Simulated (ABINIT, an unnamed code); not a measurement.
## Mo: vibrational entropy S against temperature, fitted and tested on a withheld row

System: Mo, 1 Mo in the cell, space group Im-3m. Cell as run: a = 2.695, b = 2.695, c = 2.695 Å, angles 109.5, 109.5, 109.5°, 1 atoms.

Method: DFT LDA, scalar-relativistic, plane waves, PseudoDojo norm-conserving pseudopotentials (ABINIT 10.8.3). Settings shared by all rows: cutoff 36 Ha, 16×16×16 k-mesh, nonlocal form spherical harmonics, Gaussian occupations, smearing width 0.01 Ha, 4×4×4 q-mesh, DOS mesh 20×20×20. The base run prints -0.61 GPa, mostly the error of a finite basis; the relaxation, with a smoothed and higher cutoff, had brought the cell to rest. These are harmonic frequencies at zero temperature: anharmonic shifts and linewidths and thermal expansion are left out. The cutoff lies under the value recommended for these files.

Harmonic thermodynamic functions per atom, summed over the density of states scaled to three modes an atom; melting is ignored.

Results; the value marked ? is withheld:

| temperature (K) | vibrational entropy S (J/mol-atom/K) |
| --- | --- |
| 0 | 0.00 |
| 50 | 1.13 |
| 100 | 6.91 |
| 200 | 19.23 |
| 300 | 28.24 |
| 400 | 35.02 |
| 500 | 40.40 |
| 600 | 44.84 |
| 700 | 48.62 |
| 800 | 51.91 |
| 900 | 54.82 |
| 1000 | ? |

**Question.** Fit the rows given and predict the vibrational entropy S at temperature = 1000 K.

**Law.** At high temperature the harmonic entropy is S = 3R [ln(T/θ₀) + 1] + b/T², with kθ₀ the geometric mean of ħω, so S − 3R ln T is a straight line in 1/T² (3R = 24.943 J/(mol K), T in K). Only rows from 300 K up are used. In symbols, S − 3R ln T = c0 + c1 (10⁴/T²), with vibrational entropy S in J/mol-atom/K.

**Fit.** Least squares on 7 rows: the means are 0.0413953 for 10⁴/T² and -114.609 for S − 3R ln T; the sums about the means are Sxx = 0.00744136 and Sxy = 0.0620885. So c1 = Sxy/Sxx = 8.3437 and c0 = -114.609 − c1 × 0.0413953 = -114.954.

```csv
temperature (K),10⁴/T²,S − 3R ln T,computed,fit,computed − fit
300,0.11111,-114.0317,28.24,28.245,-0.005
400,0.0625,-114.4275,35.02,35.015,0.005
500,0.04,-114.6135,40.40,40.393,0.007
600,0.027778,-114.7212,44.84,44.839,0.001
700,0.020408,-114.7862,48.62,48.622,-0.002
800,0.015625,-114.8269,51.91,51.913,-0.003
900,0.012346,-114.8549,54.82,54.824,-0.004
```

The intercept is 3R (1 − ln θ₀), so θ₀ = exp(1 − c0/3R) = 273 K, or 190 cm⁻¹.

**Prediction.** At temperature = 1000 K, 10⁴/T² = 0.01, the fit gives S − 3R ln T = -114.8706, so the law predicts 57.432 J/mol-atom/K. The computed value is 57.43 J/mol-atom/K, within one unit of its last digit of the prediction. The row lies beyond the fitted rows, so this is an extrapolation.

Measured cost of this study's runs, whether or not they are used above (ABINIT, LDA, Mo, 1 atom, k-mesh 16×16×16, cutoff 36 Ha), on shared hosts:

| run | q-mesh | hardware | wall time |
| --- | --- | --- | --- |
| single point | – | 4 MPI ranks of Arm Neoverse V2 | 14 s |
| phonons by linear response | 4×4×4 | 4 MPI ranks of Arm Neoverse V2 | 55 min |
| phonon density of states | 4×4×4 | 1 thread of Arm Neoverse V2 | 0.68 s |

Each time is that of one step. Some steps read the files of earlier runs, which need not all be listed here.

[Host names and launcher messages were left out of these logs when they were recorded.]

[Logs are printed without paths, hosts, clocks, repeated set-up lines and the standing remarks that a program may print on its own settings, such as how far it seeks lower states.]

[Hosts, paths, dates, database ids (printed as entryN), source tags and the programs' standing remarks are cut or masked in the printed files.]
